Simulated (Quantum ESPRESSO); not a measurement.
Entries from a set of simulations; values are calculated unless marked as measured.

```json
{"subject": "SrO (Fm-3m): modes at Γ and the response to a field", "lattice_ang": [[-2.5305, 0.0, 2.5305], [0.0, 2.5305, 2.5305], [-2.5305, 2.5305, 0.0]], "atoms": [["Sr", 0.5, 0.5, 0.5], ["O", 0.0, 0.0, 0.0]], "method": "DFT LDA, scalar-relativistic, plane waves, PseudoDojo norm-conserving pseudopotentials", "program": "Quantum ESPRESSO 7.5", "settings_of_one_run": "cutoff 92 Ry, 8×8×8 k-mesh, fixed occupations, response threshold 1.00e-18, field response on, q point (0, 0, 0)", "notes": "The database entry behind the starting cell differs from later determinations by our own check (about 0.5 % short). These are harmonic frequencies at zero temperature: anharmonic shifts and linewidths and thermal expansion are left out.", "results": {"space_group_after_relaxation": "Fm-3m", "volume_per_atom": "16.2 Å³", "gap_on_the_k_mesh": "3.13 eV", "highest_optical_zone_centre_mode_no_lo_to_term": "216.7 cm⁻¹", "highest_mode_moved_by_the_lo_to_term": "474.4 cm⁻¹", "mean_high_frequency_dielectric_constant": "3.86", "largest_born_charge_in_size_third_of_the_trace": "2.48 e", "mean_static_dielectric_constant": "18.5", "imaginary_optical_modes_at_the_zone_centre_no_q_mesh_in_this_session": "none"}}
```

Wall times in the study that this comes from, which may hold more runs than are used here (LDA, SrO, 2 atoms), on shared hosts:

| program | run | k-mesh | cutoff | hardware | runs | wall time |
| --- | --- | --- | --- | --- | --- | --- |
| Quantum ESPRESSO's pw.x | SCF | 6×6×6 | 92 Ry | 4 MPI ranks of Arm Neoverse V1 | 1 | 4.3 s |
| Quantum ESPRESSO's pw.x | cell relaxation | 8×8×8 | 110 Ry | 4 MPI ranks of Arm Neoverse V1 | 1 | 41 s |
| Quantum ESPRESSO's pw.x | SCF | 8×8×8 | 92 Ry | 4 MPI ranks of Arm Neoverse V1 | 10 | 8.7 to 17 s each |
| Quantum ESPRESSO's ph.x | phonons by linear response | 8×8×8 | 92 Ry | 4 MPI ranks of Arm Neoverse V1 | 10 | 2.2 to 2.5 min each |
| Quantum ESPRESSO's dynmat.x | zone-centre modes, IR and Raman | 8×8×8 | 92 Ry | 1 thread of Arm Neoverse V1 | 3 | 0.45 s each |
| Quantum ESPRESSO's dynmat.x | zone-centre modes, IR and Raman (altered settings) | 8×8×8 | 92 Ry | 1 thread of Arm Neoverse V1 | 1 | 0.45 s |

Each time is that of one step. Some steps read the files of earlier runs, which need not all be listed here.

[Host names and launcher messages were left out of these logs when they were recorded.]

[Logs are printed without paths, hosts, clocks, repeated set-up lines and the standing remarks that a program may print on its own settings, such as how far it seeks lower states.]

[Hosts, paths, dates, database ids (printed as entryN), source tags and the programs' standing remarks are cut or masked in the printed files.]
